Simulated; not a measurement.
## Minibands of ZrS2/SnSe2 superlattices

Wanted: band edges and complex bands along the stacking of ZrS2/SnSe2. The crystals are ZrS2 1T layers and SnSe2 1T layers, on a common net of side 3.67 Å (+0.0 % and -4.4 % against typed lattice constants near PBE's). Layer spacings come from each crystal relaxed along the normal on that net, and the joins take the mean spacing. The stacks are then relaxed. The first steps treat the bulk crystals alone. r2SCAN has lattice constants of its own, so the true strain differs.

Main program and level: unnamed code; r2SCAN+D3(BJ) DFT, plane waves, PAW files, in the first sound run; inputs show where later runs differ.

**Measured values to reproduce.**

“High temperature equilibrium of 3D and 2D chalcogenide perovskites” (2022, arxiv:2212.01429) quotes from earlier work for ZrS2, trigonal layered 1T (bulk crystal): lattice constant a 3.663 Å [Literature value quoted for comparison; measurement temperature not given]; lattice constant c 5.821 Å [Literature value quoted for comparison; measurement temperature not given].

For ZrS2, 1T octahedral layered (bulk crystal), “Stress-Tuned Optical Transitions in Layered 1T-MX2 (M= Hf, Zr, Sn; X= S, Se) Crystals” (2022, arxiv:2210.12074) quotes earlier work: band gap (fundamental indirect gap, quoted from earlier experiment) 1.68 eV [Literature value; other experiments cited in the same table give 1.70 and 1.78 eV.].

### Step 1. The structure

It takes space group P-3m1 (No. 164, trigonal). Conventional cell: a = 3.670 Å, b = 3.670 Å, c = 5.830 Å, α = 90.00°, β = 90.00°, γ = 120.00°. Nearest to S lie 3 Zr at 2.57 Å. Nearest to Zr lie 6 S at 2.57 Å. Farther neighbours and most contacts between anions are not listed.

Structure file:

```cif
data_structure
_symmetry_space_group_name_H-M 'P 1'
_symmetry_Int_Tables_number 1
_cell_length_a 3.6700
_cell_length_b 3.6700
_cell_length_c 5.8300
_cell_angle_alpha 90.000
_cell_angle_beta 90.000
_cell_angle_gamma 120.000
_cell_volume 68.00
loop_
_atom_site_label
_atom_site_type_symbol
_atom_site_fract_x
_atom_site_fract_y
_atom_site_fract_z
_atom_site_occupancy
S1 S 0.33333 0.66667 0.00000 1
Zr2 Zr 0.00000 0.00000 0.24871 1
S3 S 0.66667 0.33333 0.49743 1
```

### Step 2. Relaxing along the normal, strain 0, crystal ZrS2 1T layers

The crystal is held to the common net and relaxed along the normal.

File input.yaml:

```yaml
crystal:
  lattice:
    - [3.67, 0.0, 0.0]
    - [-1.835, 3.1783132319, 0.0]
    - [0.0, 0.0, 5.83]
  atoms:
    - { symbol: S, position: [0.3333333333, 0.6666666667, 0.0] }
    - { symbol: Zr, position: [0.0, 0.0, 0.2487135506] }
    - { symbol: S, position: [0.6666666667, 0.3333333333, 0.4974271012] }
kpoints:
  mp_grid: { grid: [8, 8, 4] }
scf:
  occupations: { method: fixed }
  max_iter: 120
hamiltonian:
  xc: r2scan
  dispersion: d3bj
output: {}
relax:
  f_tol: 0.01
  max_steps: 40
  cell: { fix: [a, b, angles] }
```

On the command line:

```bash
dft run input.yaml --threads 4 --pin off --max-ram 10240MiB --backend cpu --events-out ev --progress --plain --runs-dir out
```

Numbers of over 12 decimals in the logs are rounded to 6 here.

What it wrote:

```text
Warning: the engine holds no damping parameters fitted to this dispersion correction and functional, so the run takes those fitted to r2scan beside the three-body term, which d3bj leaves out (hamiltonian.dispersion, under Limitations)
Engine: dft, x86_64-unknown-linux-gnu
Pseudopotentials: kind: paw
Pseudopotential: S, paw, valence charge 6, recommended cutoff 500 eV (meta_gga), S.paw
Pseudopotential: Zr, paw, valence charge 12, recommended cutoff 500 eV (meta_gga), Zr.paw
Functional definition: r2SCAN
  parameter k0 = 0.174
  parameter k1 = 0.065
  parameter a1 = 4.9479
  exchange = r2scan_x(k0 = k0, k1 = k1, a1 = a1)
  correlation = r2scan_c
Crystal: 3 atoms, lattice volume = 68.004 Å³
Basis set: ecut = 500 eV, 1749 PW (Γ), exchange–correlation on 108×108×180 points (64 copies of the dense FFT grid, shifted against one another)
Bands: 16, of which v1, the nominal top of the filled ones, is band 12 counted from 1 (11 counted from 0)
Symmetry: 12 space group operations
Space group: P-3m1 (ITA 164), of the structure as read, at distance tolerance 4.1e-5 Å
k-points: 35 of 256
Non-local potential: S, projectors of the file, l = 0: 2, l = 1: 2, l = 2: 2
Non-local potential: Zr, projectors of the file, l = 0: 3, l = 1: 2, l = 2: 2, l = 3: 2
PAW form: soft (Blöchl's): semilocal exchange-correlation on the pseudo side does not see the compensation charge
PAW frozen core: S, regenerated for the run's functional (the file was generated under x = pbe(κ = 0.804, μ = 0.219515), c = pbe(β = 0.066725))
PAW frozen core: Zr, regenerated for the run's functional (the file was generated under x = pbe(κ = 0.804, μ = 0.219515), c = pbe(β = 0.066725))
PAW one-centre angular grid: S, 302 points (default); XC on 160 Gauss nodes
PAW one-centre angular grid: Zr, 590 points (default); XC on 160 Gauss nodes
Initial density: superposition of atomic densities (neutral atoms: chi_scale 0, normalization atom), corrected by the library's trained network
Initial wavefunctions: pseudopotential atomic-orbital guess
Functional: x = r2scan, c = r2scan; τ floored in thin density (d = 2e-4 eV/Å³)
SCF iter   1: F=—  HF=-6012.508533 eV  |F-HF|=—  |Δ(HF+E_count)|=         —  Δρ=7.63e-3  dr2=7.82e-2  dr2_τ=3.54e-2  ethr=1.77e-3  ⟨swp⟩=5.0  Hψ=2796  notcnv=0  defer=66
preconditioner: auto → Resta (q_TF=auto, 2.294 Å⁻¹)  ε∞=5.5  [insulator: Δε(μ)=1.245 eV  Ē_g=8.454 eV  n_scr=22 (ndim 8)  ℏωp=18.0 eV  f_vac=0.014  ε∞_Penn≈5.5]
SCF iter   2: F=—  HF=-6012.529057 eV  |F-HF|=—  |Δ(HF+E_count)|=   2.05e-2  Δρ=3.63e-3  dr2=8.78e-3  dr2_τ=1.37e-3  ethr=3.26e-4  ⟨swp⟩=3.0  Hψ=1320  notcnv=0  defer=69
SCF iter   3: F=—  HF=-6012.528672 eV  |F-HF|=—  |Δ(HF+E_count)|=   3.86e-4  Δρ=1.23e-3  dr2=7.65e-4  dr2_τ=4.21e-5  ethr=3.66e-5  ⟨swp⟩=2.4  Hψ=882  notcnv=0  defer=69
SCF iter   4: F=—  HF=-6012.528768 eV  |F-HF|=—  |Δ(HF+E_count)|=   9.67e-5  Δρ=1.60e-4  dr2=2.31e-5  dr2_τ=1.64e-6  ethr=3.19e-6  ⟨swp⟩=2.5  Hψ=893  notcnv=0  defer=70
SCF iter   5: F=—  HF=-6012.528779 eV  |F-HF|=—  |Δ(HF+E_count)|=   1.03e-5  Δρ=3.71e-5  dr2=8.40e-7  dr2_τ=4.13e-8  ethr=9.64e-8  ⟨swp⟩=2.5  Hψ=939  notcnv=0
SCF iter   6: F=-6012.528779 eV  HF=-6012.528779 eV  |F-HF|=4.75e-9  |Δ(HF+E_count)|=   4.86e-7  Δρ=5.62e-6  dr2=3.21e-8  dr2_τ=2.40e-9  ethr=4.17e-10  ⟨swp⟩=5.0  Hψ=2168  notcnv=0
SCF 1 converged in 6 iterations: F = -6012.528779 eV  dr2 = 3.21e-8
  greatest PAW one-centre occupation: 0.988 electrons in one spin orbital (limit 2), on the Zr atom at site 1 (counted from 0), in its partial waves of l = 1
relax step   1: F+E_penalty+E_count = -6012.52877911 eV  Δ(F+E_penalty+E_count) = +0.000e0 eV  max|allowed force component| = 1.163e-1 eV/Å  Δτ_max = 0.0000 Å  P = -0.433 GPa  Ω = 68.004 Å³  fix = [a, b, alpha, beta, gamma]  reactions: a -0.354, b -0.354 GPa  (6 SCF iters, dr2 threshold 1.00e-7 eV, accepted)
Crystal: 3 atoms, lattice volume = 68.319 Å³
Basis set: ecut = 500 eV, 1761 PW (Γ), exchange–correlation on 108×108×180 points (64 copies of the dense FFT grid, shifted against one another)
Initial density: handed on by an earlier stage of this run
Initial wavefunctions: those handed on with the density
iter 1 solved again at ethr=4.07e-6 eV; its pass at ethr=3.10e-3 eV (dr2=9.77e-4 eV) is discarded
SCF iter   1: F=—  HF=-6012.522196 eV  |F-HF|=—  |Δ(HF+E_count)|=         —  Δρ=1.09e-3  dr2=8.45e-4  dr2_τ=6.31e-3  ethr=4.07e-6  ⟨swp⟩=2.2  Hψ=3003  notcnv=0  defer=35
automatic band count: iteration 1 solves 15 bands in place of 16: the levels show a gap, and the empty bands left out lie too high to hold charge; the band table lists the bands solved (type scf.n_extra_bands for more)
preconditioner: auto → Resta (q_TF=auto, 2.292 Å⁻¹)  ε∞=6.4  [insulator: Δε(μ)=1.236 eV  Ē_g=7.761 eV  n_scr=22 (ndim 8)  ℏωp=18.0 eV  f_vac=0.018  ε∞_Penn≈6.4]
SCF iter   2: F=—  HF=-6012.527194 eV  |F-HF|=—  |Δ(HF+E_count)|=   5.00e-3  Δρ=5.60e-4  dr2=2.06e-4  dr2_τ=8.09e-6  ethr=3.52e-6  ⟨swp⟩=2.0  Hψ=876  notcnv=0  defer=34
SCF iter   3: F=—  HF=-6012.527200 eV  |F-HF|=—  |Δ(HF+E_count)|=   6.02e-6  Δρ=1.66e-4  dr2=2.55e-5  dr2_τ=2.92e-6  ethr=8.56e-7  ⟨swp⟩=2.7  Hψ=871  notcnv=0  defer=14
SCF iter   4: F=—  HF=-6012.527205 eV  |F-HF|=—  |Δ(HF+E_count)|=   4.74e-6  Δρ=4.99e-5  dr2=1.92e-6  dr2_τ=5.78e-8  ethr=1.06e-7  ⟨swp⟩=2.8  Hψ=862  notcnv=0  defer=22
SCF iter   5: F=-6012.527206 eV  HF=-6012.527206 eV  |F-HF|=1.15e-7  |Δ(HF+E_count)|=   1.07e-6  Δρ=1.12e-5  dr2=8.85e-8  dr2_τ=9.20e-9  ethr=1.25e-9  ⟨swp⟩=5.0  Hψ=2133  notcnv=0
SCF 2 converged in 5 iterations: F = -6012.527206 eV  dr2 = 8.85e-8
  greatest PAW one-centre occupation: 0.989 electrons in one spin orbital (limit 2), on the Zr atom at site 1 (counted from 0), in its partial waves of l = 1
relax step   2: F+E_penalty+E_count = -6012.52720608 eV  Δ(F+E_penalty+E_count) = +1.573e-3 eV  max|allowed force component| = 1.803e-1 eV/Å  Δτ_max = 0.0296 Å  P = +0.820 GPa  Ω = 68.319 Å³  energy of the carried Pulay correction = -7.331e-5 eV  fix = [a, b, alpha, beta, gamma]  (5 SCF iters, dr2 threshold 3.00e-7 eV, rejected (line search))
Crystal: 3 atoms, lattice volume = 68.159 Å³
iter 1 solved again at ethr=1.48e-6 eV; its pass at ethr=3.10e-3 eV (dr2=3.54e-4 eV) is discarded
SCF iter   1: F=—  HF=-6012.529567 eV  |F-HF|=—  |Δ(HF+E_count)|=         —  Δρ=6.46e-4  dr2=2.98e-4  dr2_τ=2.17e-3  ethr=1.48e-6  ⟨swp⟩=2.2  Hψ=2923  notcnv=0  defer=35
automatic band count: iteration 1 solves 15 bands in place of 16: the levels show a gap, and the empty bands left out lie too high to hold charge; the band table lists the bands solved (type scf.n_extra_bands for more)
preconditioner: auto → Resta (q_TF=auto, 2.293 Å⁻¹)  ε∞=6.4  [insulator: Δε(μ)=1.180 eV  Ē_g=7.748 eV  n_scr=22 (ndim 8)  ℏωp=18.0 eV  f_vac=0.014  ε∞_Penn≈6.4]
SCF iter   2: F=—  HF=-6012.529878 eV  |F-HF|=—  |Δ(HF+E_count)|=   3.11e-4  Δρ=3.27e-4  dr2=6.84e-5  dr2_τ=2.65e-6  ethr=1.24e-6  ⟨swp⟩=2.0  Hψ=875  notcnv=0  defer=35
SCF iter   3: F=—  HF=-6012.529881 eV  |F-HF|=—  |Δ(HF+E_count)|=   2.98e-6  Δρ=9.72e-5  dr2=8.32e-6  dr2_τ=8.80e-7  ethr=2.85e-7  ⟨swp⟩=2.6  Hψ=840  notcnv=0  defer=5
SCF iter   4: F=—  HF=-6012.529884 eV  |F-HF|=—  |Δ(HF+E_count)|=   3.26e-6  Δρ=2.82e-5  dr2=6.36e-7  dr2_τ=1.77e-8  ethr=3.47e-8  ⟨swp⟩=2.6  Hψ=891  notcnv=0
SCF iter   5: F=—  HF=-6012.529884 eV  |F-HF|=—  |Δ(HF+E_count)|=   3.83e-7  Δρ=5.73e-6  dr2=2.68e-8  dr2_τ=3.17e-9  ethr=2.65e-9  ⟨swp⟩=2.0  Hψ=751  notcnv=0
SCF iter   6: F=—  HF=-6012.529884 eV  |F-HF|=—  |Δ(HF+E_count)|=   3.75e-8  Δρ=1.78e-6  dr2=2.41e-9  dr2_τ=2.99e-10  ethr=1.12e-10  ⟨swp⟩=2.1  Hψ=816  notcnv=0
SCF iter   7: F=—  HF=-6012.529884 eV  |F-HF|=—  |Δ(HF+E_count)|=   2.54e-9  Δρ=5.30e-7  dr2=1.55e-10  dr2_τ=6.95e-12  ethr=1.00e-11  ⟨swp⟩=2.1  Hψ=759  notcnv=0
SCF iter   8: F=-6012.529884 eV  HF=-6012.529884 eV  |F-HF|=5.46e-12  |Δ(HF+E_count)|=  2.04e-10  Δρ=1.03e-7  dr2=7.08e-12  dr2_τ=2.29e-13  ethr=1.00e-12  ⟨swp⟩=6.5  Hψ=2652  notcnv=0
SCF 3 converged in 8 iterations: F = -6012.529884 eV  dr2 = 7.08e-12
relax step   3: F+E_penalty+E_count = -6012.52988393 eV  Δ(F+E_penalty+E_count) = -1.105e-3 eV  max|allowed force component| = 7.564e-4 eV/Å  Δτ_max = 0.0122 Å  P = +0.042 GPa  Ω = 68.159 Å³  energy of the carried Pulay correction = -3.617e-5 eV  fix = [a, b, alpha, beta, gamma]  reactions: a +0.061, b +0.061 GPa  (8 SCF iters, accepted)
Initial wavefunctions: pseudopotential atomic-orbital guess (no wavefunctions were taken with the density)
iter 1 solved again at ethr=1.03e-7 eV; its pass at ethr=3.10e-3 eV (dr2=2.46e-5 eV) is discarded
SCF iter   1: F=—  HF=-6012.529918 eV  |F-HF|=—  |Δ(HF+E_count)|=         —  Δρ=4.33e-6  dr2=1.53e-9  dr2_τ=1.37e-8  ethr=1.03e-7  ⟨swp⟩=3.1  Hψ=4393  notcnv=0  defer=69
eigensolver tolerance schedule: the retry pair's looser diagonalisation over-reported the residual by 16152.11 of it (diagonalisation noise at 1.15 of the residual, at the tolerance the schedule requests for it); recorded, not acted on — ethr = c·dr2/N_el stays at c = 1.0e-1
preconditioner: auto → Resta (q_TF=auto, 2.293 Å⁻¹)  ε∞=5.7  [insulator: Δε(μ)=1.180 eV  Ē_g=8.320 eV  n_scr=22 (ndim 8)  ℏωp=18.0 eV  f_vac=0.015  ε∞_Penn≈5.7]
SCF iter   2: F=—  HF=-6012.529918 eV  |F-HF|=—  |Δ(HF+E_count)|=   4.93e-8  Δρ=2.49e-6  dr2=5.71e-10  dr2_τ=7.66e-10  ethr=6.36e-12  ⟨swp⟩=3.3  Hψ=1404  notcnv=0  defer=14
SCF iter   3: F=—  HF=-6012.529918 eV  |F-HF|=—  |Δ(HF+E_count)|=  9.08e-10  Δρ=8.73e-7  dr2=6.37e-11  dr2_τ=8.42e-11  ethr=2.38e-12  ⟨swp⟩=2.0  Hψ=857  notcnv=0  defer=14
SCF iter   4: F=-6012.529918 eV  HF=-6012.529918 eV  |F-HF|=1.82e-12  |Δ(HF+E_count)|=  1.42e-10  Δρ=9.15e-8  dr2=6.33e-12  dr2_τ=1.32e-12  ethr=1.00e-12  ⟨swp⟩=6.0  Hψ=2625  notcnv=0
SCF 4 converged in 4 iterations: F = -6012.529918 eV  dr2 = 6.33e-12
relax step   4: F+E_penalty+E_count = -6012.52991833 eV  Δ(F+E_penalty+E_count) = -3.440e-5 eV  max|allowed force component| = 7.496e-4 eV/Å  Δτ_max = 0.0000 Å  P = +0.042 GPa  Ω = 68.159 Å³  fix = [a, b, alpha, beta, gamma]  reactions: a +0.061, b +0.061 GPa  stress off target by 2.56e-3 GPa on what of the cell is left free  SCF on the basis re-selected at this cell (its energy is not comparable with the rows above)  (4 SCF iters)
basis re-selected at this cell: Δ(F+E_penalty+E_count) = -3.440e-5 eV, ΔP = +0.000 GPa vs the last step (what re-selecting the basis moved, of the pressure what is left beyond the Pulay correction that the steps carried, after the strain that the cell walked since its last selection, with what the two solves' SCF thresholds leave and, on support functions, any second-order correction that the steps lacked; it is no m [...]
SCF converged after 4 iterations
Free energy (F): -6012.529918 eV
Harris-Foulkes:  -6012.529918 eV  (|F-HF|=1.82e-12)
Internal energy: -6012.529918 eV  (E = F + TS)
E sigma→0 (E₀):  -6012.529918 eV
Fermi energy:    6.926270 eV
--- Per-component energies (eV) ---
  E_band       = -182.118778
  E_kinetic    = 545.801190
  E_local      = -1290.427436  (includes V_loc(G=0)·N_el)
  E_nonlocal   = 133.569051
  E_hartree    = 449.440069
  E_xc         = -340.443577
  E_vxc        = -401.361052  (∫ρ·V_xc dr)
  E_paw        = -4189.009874  (= ΣΔE_a)
  E_vpaw       = -89.744970  (= ΣTr[D̂ρ^β])
  E_aug_tail   = 0.000011  (compensation charges beyond the density's cutoff)
  E_vtau       = 21.164251  (kinetic-family band-sum trace: ∫τ·v_τ [+ j·A + Jᵃ·Aᵃ] dr)
  E_ewald      = -1320.577833
  E_disp       = -0.497244  (pairwise vdW)
  E_core_change = -0.384275  (= ΣΔE_core)
  E_smearing   = -0.000000  (= −TS)
  E_closure    = 0.000000  (closes the sum)
  Σ components = -6012.529918   (vs F -6012.529918, Δ=0.00e0)
--- Forces (eV/Å), atoms counted from 1 ---
  atom   1  S      0.00000000    -0.00000000     0.00074960
  atom   2  Zr    -0.00000000     0.00000000     0.00000000
  atom   3  S      0.00000000     0.00000000    -0.00074960
  max |Σ_I F_I| component: 1.58e-30 eV/Å
--- Stress (GPa, compression-positive) ---
        0.061336       0.000000       0.000000
        0.000000       0.061336      -0.000000
        0.000000      -0.000000       0.002561
  P = ⅓ Tr σ = 0.0417 GPa (0.417 kbar)
--- Relaxed structure (3 steps of the walk, 2 accepted, 1 SCFs on fresh bases) ---
  F+E_penalty+E_count = -6012.52991833 eV   max|allowed force component| = 7.496e-4 eV/Å   (the final SCF, on the basis selected at the relaxed cell)
  cell:  # Å, volume = 68.1590 Å³
    - [3.670000, 0, 0]
    - [-1.835000, 3.178313, 0]
    - [0, 0, 5.843332]
  atoms:
    - { symbol: S, position: [0.333333, 0.666667, 0.00208824] }
    - { symbol: Zr, position: [0, 0, 0.2487135506] }
    - { symbol: S, position: [0.666667, 0.333333, 0.495339] }
```

Elapsed: 3.7 s, on 4 threads of Intel Xeon Platinum 8488C (Sapphire Rapids), shared host; peak memory 0.58 GiB.

Step by step:

```csv
step,energy less that of the first step (eV),largest force component (eV/Å),pressure (GPa),volume (Å³)
1,0.0000,0.1163,-0.43,68.00
2,0.0016,0.1803,0.82,68.32
3,-0.0011,0.0008,0.04,68.16
4*,-0.0011,0.0008,0.04,68.16
```

Relaxation steps marked * repeat the geometry before them on a plane-wave basis chosen anew for their cell, so energy and pressure can jump there. Relaxation step 2 was tried and not accepted.

Forces are held to the 12 operations that the run works with; a distortion that breaks them can't arise in this run.

```csv
"conventional cell, symmetrised",before,after,change
a (Å),3.670,3.670,+0.0 %
b (Å),3.670,3.670,+0.0 %
c (Å),5.830,5.843,+0.2 %
volume (Å³/atom),22.67,22.72,+0.2 %
```

The atoms that moved most (Å, as changes of fractional coordinates times the final cell):

```csv
atom,dx,dy,dz,length
S3,0.000,0.000,-0.012,0.012
S1,0.000,0.000,0.012,0.012
```

Final coordinates:

```cif
data_structure
_symmetry_space_group_name_H-M 'P 1'
_symmetry_Int_Tables_number 1
_cell_length_a 3.6700
_cell_length_b 3.6700
_cell_length_c 5.8433
_cell_angle_alpha 90.000
_cell_angle_beta 90.000
_cell_angle_gamma 120.000
_cell_volume 68.16
loop_
_atom_site_label
_atom_site_type_symbol
_atom_site_fract_x
_atom_site_fract_y
_atom_site_fract_z
_atom_site_occupancy
S1 S 0.33333 0.66667 0.00209 1
Zr2 Zr 0.00000 0.00000 0.24871 1
S3 S 0.66667 0.33333 0.49534 1
```

Numbers from this step:

```yaml
free_energy: -6012.5299 eV
fermi_energy: 6.926 eV
pressure: 0.04174 GPa
```

The relaxation ends with a largest force component of 7.5e-4 eV/Å.

### Step 3. The bulk crystal and its band edges, strain 0, crystal ZrS2 1T layers

This step: r2SCAN DFT, plane waves, PAW files.

The band edges of this cell are searched, off the mesh as well.

File input.yaml:

```yaml
crystal:
  lattice:
    - [3.67, 0.0, 0.0]
    - [-1.835, 3.1783132319, 0.0]
    - [0.0, 0.0, 5.8433324679]
  atoms:
    - { symbol: S, position: [0.3333333333, 0.6666666667, 0.0020882355] }
    - { symbol: Zr, position: [0.0, 0.0, 0.2487135506] }
    - { symbol: S, position: [0.6666666667, 0.3333333333, 0.4953388657] }
kpoints:
  mp_grid: { grid: [8, 8, 4] }
  band_path: { path: [VBM, CBM], npoints: 24 }
scf:
  occupations: { method: fixed }
  max_iter: 120
hamiltonian:
  xc: r2scan
output:
  eigenvalues: true
checkpoint:
  write: ZrS2.run
  compress: false
  write_wavefunctions: false
```

What it wrote:

```text
[...]
Crystal: 3 atoms, lattice volume = 68.159 Å³
Basis set: ecut = 500 eV, 1749 PW (Γ), exchange–correlation on 108×108×180 points (64 copies of the dense FFT grid, shifted against one another)
Bands: 16, of which v1, the nominal top of the filled ones, is band 12 counted from 1 (11 counted from 0)
Symmetry: 12 space group operations
[...]
k-points: 35 of 256
[...]
SCF iter   1: F=—  HF=-6012.011480 eV  |F-HF|=—  |Δ(HF+E_count)|=         —  Δρ=7.56e-3  dr2=7.64e-2  dr2_τ=3.58e-2  ethr=1.77e-3  ⟨swp⟩=5.0  Hψ=2790  notcnv=0  defer=68
[...]
SCF iter   6: F=-6012.032674 eV  HF=-6012.032674 eV  |F-HF|=7.01e-9  |Δ(HF+E_count)|=   5.00e-7  Δρ=5.70e-6  dr2=3.37e-8  dr2_τ=2.43e-9  ethr=4.17e-10  ⟨swp⟩=5.1  Hψ=2104  notcnv=0
SCF 1 converged in 6 iterations: F = -6012.032674 eV  dr2 = 3.37e-8
[...]
NSCF: frozen V_eff on 34 k-points
[...]
SCF converged after 6 iterations
Free energy (F): -6012.032674 eV
[...]
Internal energy: -6012.032674 eV  (E = F + TS)
E sigma→0 (E₀):  -6012.032674 eV
Fermi energy:    6.926345 eV
[...]
--- Band table (eV; the first three rows and the last of 35) ---
  k-point 0: bands = [... 8 lower, 3.9043, 6.7276, 6.7276, 6.9263, 8.7303, 8.7303, 9.6013, 12.1021]
  k-point 1: bands = [... 8 lower, 3.9263, 6.0591, 6.6511, 6.6511, 8.7107, 8.7107, 9.8543, 12.3034]
  k-point 2: bands = [... 8 lower, 3.9489, 5.0316, 6.5763, 6.5763, 8.6906, 8.6906, 9.9869, 12.5206]
  k-point 34: bands = [... 8 lower, 4.0882, 4.5736, 4.9440, 5.3480, 9.2461, 10.1696, 10.3038, 12.3279]
```

Run time: 3 s. Hardware: 4 threads; peak memory 0.53 GiB.

Numbers from this step:

| Property | Result |
| --- | --- |
| free energy | -6012.0327 eV |
| gap on the k-mesh | 1.180 eV |
| gap on path | 1.169 eV, by band count; negative where bands overlap |
| edge places on path | 0, 1.140 1/A along the path |

The electronic bands at the labelled points (eV, zero at the Fermi level (highest filled level under fixed occupations); v1 is the highest filled band, c1 the lowest empty one):

```csv
point,v4,v3,v2,v1,c1,c2,c3,c4
VBM,-2.98,-0.59,-0.39,0.01,1.91,1.98,2.73,4.98
halfway,-2.77,-2.34,-1.31,-0.83,1.75,2.87,3.38,5.13
CBM,-2.84,-2.39,-1.10,-0.83,1.18,3.54,3.87,5.49
```

The electronic bands as a text plot (rows in eV, shown from -4.7 to 4.8 only; labels by their first letter):

```
    4.6 |               +++
    4.2 |
    3.8 |                                         +++++++++++++++
    3.4 |                      ++++++++++++++++++++++++++++++++++
    3.0 |           +++++++++++     +++++++++
    2.7 |+++++++++++         +++++++
    2.3 |        ++++++++++++
    1.9 |++++++++++++++++++++++++++++++++
    1.5 |                                ++++++++++++++++
    1.1 |                                                ++++++++
    0.7 |
    0.3 |
   -0.1 |******************
   -0.5 |*************     *********
   -0.9 |      ****************     *******              ********
   -1.3 |             *****    *********************************
   -1.7 |                  ****
   -2.1 |                      *****         ************
   -2.5 |                           *********            ********
   -2.9 |********************************************************
   -3.3 |      **************************************************
   -3.7 |                      **************
   -4.1 |             *********              *******
   -4.5 |*************                              *************
         V                                                      C
```

The searched edges give 1.17 eV, against 1.18 eV on the mesh.

(Continued in part 2 of 4.)

[Logs are printed without paths, hosts, clocks, repeated set-up lines and the standing remarks that a program may print on its own settings, such as how far it seeks lower states.]

[Hosts, paths, dates, database ids (printed as entryN), source tags and the programs' standing remarks are cut or masked in the printed files.]
